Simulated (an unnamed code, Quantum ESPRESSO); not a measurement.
**HgS (Fm-3m): zone-centre phonons**

Aim: the zone-centre modes of HgS (Fm-3m).

Program: Quantum ESPRESSO 7.5. Level of theory: DFT PBEsol, scalar-relativistic, plane waves, GBRV ultrasoft pseudopotentials. Results are calculated unless marked as measured.

### Step 1. The starting structure

Symmetry: Fm-3m, No. 225, cubic system. Conventional cell: a = 5.582 Å, b = 5.582 Å, c = 5.582 Å, α = 90.00°, β = 90.00°, γ = 90.00°. Hg has 6 S at 2.79 Å nearest. Nearest to S lie 6 Hg at 2.79 Å. Farther neighbours and most contacts between anions are not listed.

Coordinates:

```cif
data_structure
_symmetry_space_group_name_H-M 'Fm-3m'
_symmetry_Int_Tables_number 225
_cell_length_a 5.5815
_cell_length_b 5.5815
_cell_length_c 5.5815
_cell_angle_alpha 90.000
_cell_angle_beta 90.000
_cell_angle_gamma 90.000
_cell_volume 173.88
loop_
_atom_site_label
_atom_site_type_symbol
_atom_site_symmetry_multiplicity
_atom_site_Wyckoff_symbol
_atom_site_fract_x
_atom_site_fract_y
_atom_site_fract_z
_atom_site_occupancy
Hg1 Hg 4 a 0.00000 0.00000 0.00000 1
S1 S 4 b 0.00000 0.50000 0.00000 1
```

### Step 2. A probe with smearing

Before anything dear is run, a loose run with smearing shows whether this is a metal and how far the cell is from rest.

Contents of probe.in:

```
&CONTROL
  calculation = 'scf'
  prefix      = 'x'
  outdir      = './tmp'
  pseudo_dir  = './pseudo'
  tprnfor     = .true.
  tstress     = .true.
  verbosity   = 'high'
/
&SYSTEM
  ibrav       = 2
  celldm(1)   = 10.54756306
  nat         = 2
  ntyp        = 2
  ecutwfc     = 40.0
  ecutrho     = 240.0
  occupations = 'smearing'
  smearing    = 'gaussian'
  degauss     = 0.01
/
&ELECTRONS
  conv_thr         = 1.0d-07
  mixing_beta      = 0.7
  electron_maxstep = 100
/
ATOMIC_SPECIES
 Hg    200.5920  Hg.upf
 S      32.0600  S.upf
ATOMIC_POSITIONS crystal
 Hg     0.000000000   0.000000000   0.000000000
 S      0.500000000   0.500000000   0.500000000
K_POINTS automatic
 6 6 6 0 0 0
```

On the command line:

```bash
OMP_NUM_THREADS=1 mpirun -n 4 pw.x -nk 4 -in probe.in > probe.out
```

The program printed:

```text
[banners, grids, parts of the stress and lines that vanish by symmetry left out]
Program PWSCF v.7.5
     bravais-lattice index     =            2
     lattice parameter (alat)  =      10.5476  a.u.
[...]
kinetic-energy cutoff     =      40.0000  Ry
     charge density cutoff     =     240.0000  Ry
     scf convergence threshold =      1.0E-07
[...]
Exchange-correlation= SLA  PW   PSX  PSC
                           (   1   4  10   8   0   0   0)
[...]
48 Sym. Ops., with inversion, found
[...]
(     0          1          0      )
                  (     0          0          1      )
[...]
(  0.0000000  1.0000000  0.0000000 )
                  (  0.0000000  0.0000000  1.0000000 )
[...]
(     1          0         -1      )
                  (     0          0         -1      )
[...]
(     0          1         -1      )
                  (     0          1          0      )
[...]
( -1.0000000  0.0000000  0.0000000 )
                  (  0.0000000  1.0000000  0.0000000 )
[...]
number of k points=    16  Gaussian smearing, width (Ry)=  0.0100
[...]
c_bands:  1 eigenvalues not converged
[...]
End of self-consistent calculation
[...]
the Fermi energy is     8.3024 ev
!    total energy              =    -131.53653976 Ry
[...]
convergence has been achieved in   7 iterations
[...]
atom    1 type  1   force =     0.00000000    0.00000000    0.00000000
     atom    2 type  2   force =    -0.00000000   -0.00000000   -0.00000000
[...]
Total force =     0.000000     Total SCF correction =     0.000000
[...]
total   stress  (Ry/bohr**3)                   (kbar)     P=      -44.38
[...]
XML data file, charge density, pseudopotentials, collected wavefunctions

   JOB DONE.
```

Wall time 2.4 s (4 MPI ranks of Arm Neoverse V2, shared host).

Numbers from this step:

```
volume per atom   : 21.74 Å³
pressure          : -4.438 GPa
gap on the k-mesh : 0 eV
```

No gap opens on this mesh, so smearing is kept; the start stands at -4.4 GPa.

### Step 3. Relaxation

The harmonic expansion starts where the forces on the atoms vanish, and stress shifts the frequencies, so cell and atoms are relaxed with tight thresholds.

Contents of relax.in:

```
&CONTROL
  calculation   = 'vc-relax'
  prefix        = 'x'
  outdir        = './tmp'
  pseudo_dir    = './pseudo'
  tprnfor       = .true.
  tstress       = .true.
  forc_conv_thr = 2.0d-05
  etot_conv_thr = 1.0d-07
  nstep         = 40
/
&SYSTEM
  ibrav       = 2
  celldm(1)   = 10.54756306
  nat         = 2
  ntyp        = 2
  ecutwfc     = 40.0
  ecutrho     = 240.0
  occupations = 'smearing'
  smearing    = 'mv'
  degauss     = 0.02
/
&ELECTRONS
  conv_thr         = 1.0d-11
  mixing_beta      = 0.7
  electron_maxstep = 100
/
&IONS
/
&CELL
  press_conv_thr = 0.1
/
ATOMIC_SPECIES
 Hg    200.5920  Hg.upf
 S      32.0600  S.upf
ATOMIC_POSITIONS crystal
 Hg     0.000000000   0.000000000   0.000000000
 S      0.500000000   0.500000000   0.500000000
K_POINTS automatic
 10 10 10 0 0 0
```

On the command line:

```bash
OMP_NUM_THREADS=1 mpirun -n 4 pw.x -nk 4 -in relax.in > relax.out
```

The program printed:

```text
[banners, grids, parts of the stress and lines that vanish by symmetry left out]
[banner, memory and clock lines left out]
Program PWSCF v.7.5

[...]
kinetic-energy cutoff     =      40.0000  Ry
     charge density cutoff     =     240.0000  Ry
     scf convergence threshold =      1.0E-11
[...]
energy convergence thresh.=      1.0E-07
     force convergence thresh. =      2.0E-05
     press convergence thresh. =      1.0E-01
     Exchange-correlation= SLA  PW   PSX  PSC
                           (   1   4  10   8   0   0   0)
[...]
48 Sym. Ops., with inversion, found
[...]
number of k points=    47  Marzari-Vanderbilt smearing, width (Ry)=  0.0200
[...]
c_bands:  1 eigenvalues not converged
[...]
End of self-consistent calculation
[...]
the Fermi energy is     8.2537 ev
!    total energy              =    -131.53793990 Ry
[...]
convergence has been achieved in  10 iterations
[...]
atom    1 type  1   force =     0.00000000    0.00000000   -0.00000000
     atom    2 type  2   force =     0.00000000    0.00000000    0.00000000
     Total force =     0.000000     Total SCF correction =     0.000000
[...]
total   stress  (Ry/bohr**3)                   (kbar)     P=      -47.22
[...]
number of bfgs steps    =   0
[...]
CELL_PARAMETERS (alat= 10.54756306)
[...]
ATOMIC_POSITIONS (crystal)
Hg              -0.0000000000       -0.0000000000        0.0000000000
S                0.5000000000        0.5000000000        0.5000000000
[...]
New effective cutoffs (rho, wfc):  243.78   40.65
[...]
End of self-consistent calculation
[...]
the Fermi energy is     8.6514 ev
!    total energy              =    -131.53984601 Ry
[...]
convergence has been achieved in   7 iterations
[...]
atom    1 type  1   force =     0.00000000    0.00000000    0.00000000
     atom    2 type  2   force =     0.00000000    0.00000000   -0.00000000
     Total force =     0.000000     Total SCF correction =     0.000000
[...]
total   stress  (Ry/bohr**3)                   (kbar)     P=      -32.42
[...]
number of bfgs steps    =   1
[...]
CELL_PARAMETERS (alat= 10.54756306)
[...]
ATOMIC_POSITIONS (crystal)
Hg              -0.0000000000       -0.0000000000        0.0000000000
S                0.5000000000        0.5000000000        0.5000000000
[...]
New effective cutoffs (rho, wfc):  249.81   41.65
[...]
End of self-consistent calculation
[...]
the Fermi energy is     9.2743 ev
!    total energy              =    -131.54122664 Ry
[...]
convergence has been achieved in   9 iterations
[...]
atom    1 type  1   force =     0.00000000   -0.00000000    0.00000000
     atom    2 type  2   force =     0.00000000    0.00000000    0.00000000
     Total force =     0.000000     Total SCF correction =     0.000000
[...]
total   stress  (Ry/bohr**3)                   (kbar)     P=       -6.00
[...]
number of bfgs steps    =   2
[...]
CELL_PARAMETERS (alat= 10.54756306)
[...]
ATOMIC_POSITIONS (crystal)
[...]
New effective cutoffs (rho, wfc):  251.17   41.88
[...]
End of self-consistent calculation
[...]
the Fermi energy is     9.4161 ev
!    total energy              =    -131.54126830 Ry
[...]
convergence has been achieved in   8 iterations
[...]
atom    1 type  1   force =     0.00000000    0.00000000   -0.00000000
     atom    2 type  2   force =    -0.00000000    0.00000000   -0.00000000
     Total force =     0.000000     Total SCF correction =     0.000000
[...]
total   stress  (Ry/bohr**3)                   (kbar)     P=        0.58
[...]
number of bfgs steps    =   3
[...]
CELL_PARAMETERS (alat= 10.54756306)
[...]
ATOMIC_POSITIONS (crystal)
[...]
New effective cutoffs (rho, wfc):  251.05   41.86
[...]
End of self-consistent calculation
[...]
the Fermi energy is     9.4035 ev
!    total energy              =    -131.54126868 Ry
[...]
convergence has been achieved in   6 iterations
[...]
atom    1 type  1   force =    -0.00000000   -0.00000000    0.00000000
     atom    2 type  2   force =     0.00000000    0.00000000   -0.00000000
     Total force =     0.000000     Total SCF correction =     0.000000
[...]
total   stress  (Ry/bohr**3)                   (kbar)     P=       -0.01
[...]
number of bfgs steps    =   4
[...]
small trust_radius: resetting bfgs history
[...]
CELL_PARAMETERS (alat= 10.54756306)
[...]
ATOMIC_POSITIONS (crystal)
[...]
New effective cutoffs (rho, wfc):  251.05   41.86
[...]
End of self-consistent calculation
[...]
the Fermi energy is     9.4036 ev
!    total energy              =    -131.54126868 Ry
[...]
convergence has been achieved in   2 iterations
[...]
atom    1 type  1   force =    -0.00000000   -0.00000000    0.00000000
     atom    2 type  2   force =    -0.00000000   -0.00000000   -0.00000000
     Total force =     0.000000     Total SCF correction =     0.000000
[...]
total   stress  (Ry/bohr**3)                   (kbar)     P=       -0.01
[...]
bfgs converged in   6 scf cycles and   5 bfgs steps
[...]
End of BFGS Geometry Optimization
     Final enthalpy           =    -131.5412686768 Ry
     File ./tmp/x.bfgs deleted, as requested
[...]
CELL_PARAMETERS (alat= 10.54756306)
[...]
ATOMIC_POSITIONS (crystal)
Hg               0.0000000000        0.0000000000       -0.0000000000
S                0.5000000000        0.5000000000        0.5000000000
[...]
Final scf calculation at the relaxed structure.
[...]
kinetic-energy cutoff     =      40.0000  Ry
     charge density cutoff     =     240.0000  Ry
     scf convergence threshold =      1.0E-13
[...]
press convergence thresh. =      1.0E-01
     Exchange-correlation= SLA  PW   PSX  PSC
                           (   1   4  10   8   0   0   0)
[...]
48 Sym. Ops., with inversion, found
[...]
number of k points=    47  Marzari-Vanderbilt smearing, width (Ry)=  0.0200
[...]
c_bands:  2 eigenvalues not converged
     c_bands:  3 eigenvalues not converged
     c_bands:  1 eigenvalues not converged
     c_bands:  1 eigenvalues not converged
[...]
End of self-consistent calculation
[...]
the Fermi energy is     9.4036 ev
!    total energy              =    -131.54126076 Ry
[...]
convergence has been achieved in  11 iterations
[...]
atom    1 type  1   force =     0.00000000    0.00000000   -0.00000000
     atom    2 type  2   force =     0.00000000    0.00000000   -0.00000000
     Total force =     0.000000     Total SCF correction =     0.000000
[...]
total   stress  (Ry/bohr**3)                   (kbar)     P=       -0.03
[...]
XML data file, charge density, pseudopotentials, collected wavefunctions
```

Elapsed: 23 s, on 4 MPI ranks; 92 s of CPU time.

Step by step:

```tsv
step	energy less that of the first step (eV)	largest force (eV/Å)	pressure (GPa)	volume (Å³)
1	0.0000	0.0000	-4.72	43.47
2	-0.0259	0.0000	-3.24	42.43
3	-0.0447	0.0000	-0.60	40.91
4	-0.0453	0.0000	0.06	40.58
5	-0.0453	0.0000	0.00	40.60
6	-0.0453	0.0000	0.00	40.60
7	-0.0452	0.0000	0.00	40.60
```

```tsv
conventional cell, symmetrised	before	after	change
a (Å)	5.582	5.456	-2.2 %
b (Å)	5.582	5.456	-2.2 %
c (Å)	5.582	5.456	-2.2 %
volume (Å³/atom)	21.74	20.30	-6.6 %
```

Final coordinates:

```
Hg S
1.0
    -2.72801    0.00000    2.72801
     0.00000    2.72801    2.72801
    -2.72801    2.72801    0.00000
Hg S
1 1
Direct
  0.00000 0.00000 0.00000
  0.50000 0.50000 0.50000
```

The last row of the table of steps is pw.x's closing run on a basis chosen anew for the final cell, so its energy can jump.

This step gave:

- volume per atom: 20.30 Å³
- pressure: -0.003000 GPa

The volume changes by -6.6 % from the cell with which this run began.

### Step 4. Ground state

The response is built on this ground state, so it is converged far tighter than an energy would need. Smearing stays on, as the first look found no gap above 0.3 eV.

Contents of scf.in:

```
&CONTROL
  calculation = 'scf'
  prefix      = 'x'
  outdir      = './tmp'
  pseudo_dir  = './pseudo'
  tprnfor     = .true.
  tstress     = .true.
/
&SYSTEM
  ibrav       = 2
  celldm(1)   = 10.31039689
  nat         = 2
  ntyp        = 2
  ecutwfc     = 40.0
  ecutrho     = 240.0
  occupations = 'smearing'
  smearing    = 'mv'
  degauss     = 0.02
/
&ELECTRONS
  conv_thr         = 1.0d-12
  mixing_beta      = 0.7
  electron_maxstep = 100
/
ATOMIC_SPECIES
 Hg    200.5920  Hg.upf
 S      32.0600  S.upf
ATOMIC_POSITIONS crystal
 Hg     0.000000000   0.000000000   0.000000000
 S      0.500000000   0.500000000   0.500000000
K_POINTS automatic
 12 12 12 0 0 0
```

On the command line:

```bash
OMP_NUM_THREADS=1 mpirun -n 4 pw.x -nk 4 -in scf.in > scf.out
```

The program printed:

```text
[banners, grids, parts of the stress and lines that vanish by symmetry left out]
[banner, memory and clock lines left out]
Program PWSCF v.7.5

[...]
kinetic-energy cutoff     =      40.0000  Ry
     charge density cutoff     =     240.0000  Ry
     scf convergence threshold =      1.0E-12
[...]
Exchange-correlation= SLA  PW   PSX  PSC
                           (   1   4  10   8   0   0   0)
[...]
48 Sym. Ops., with inversion, found
[...]
number of k points=    72  Marzari-Vanderbilt smearing, width (Ry)=  0.0200
[...]
End of self-consistent calculation
[...]
the Fermi energy is     9.3580 ev
!    total energy              =    -131.54113689 Ry
[...]
convergence has been achieved in  10 iterations
[...]
atom    1 type  1   force =     0.00000000    0.00000000    0.00000000
     atom    2 type  2   force =     0.00000000    0.00000000    0.00000000
     Total force =     0.000000     Total SCF correction =     0.000000
[...]
total   stress  (Ry/bohr**3)                   (kbar)     P=       -0.54
[...]
XML data file, charge density, pseudopotentials, collected wavefunctions
```

Run time: 6.7 s. Hardware: 4 MPI ranks; 26 s of CPU time.

Read from the output:

| Quantity | Value |
| --- | --- |
| pressure | -0.05400 GPa |

The cell stands at -0.054 GPa, close enough for phonons.

(Part 1 of 2 ends here.)

[Host names and launcher messages were left out of these logs when they were recorded.]

[Logs are printed without paths, hosts, clocks, repeated set-up lines and the standing remarks that a program may print on its own settings, such as how far it seeks lower states.]

[Hosts, paths, dates, database ids (printed as entryN), source tags and the programs' standing remarks are cut or masked in the printed files.]
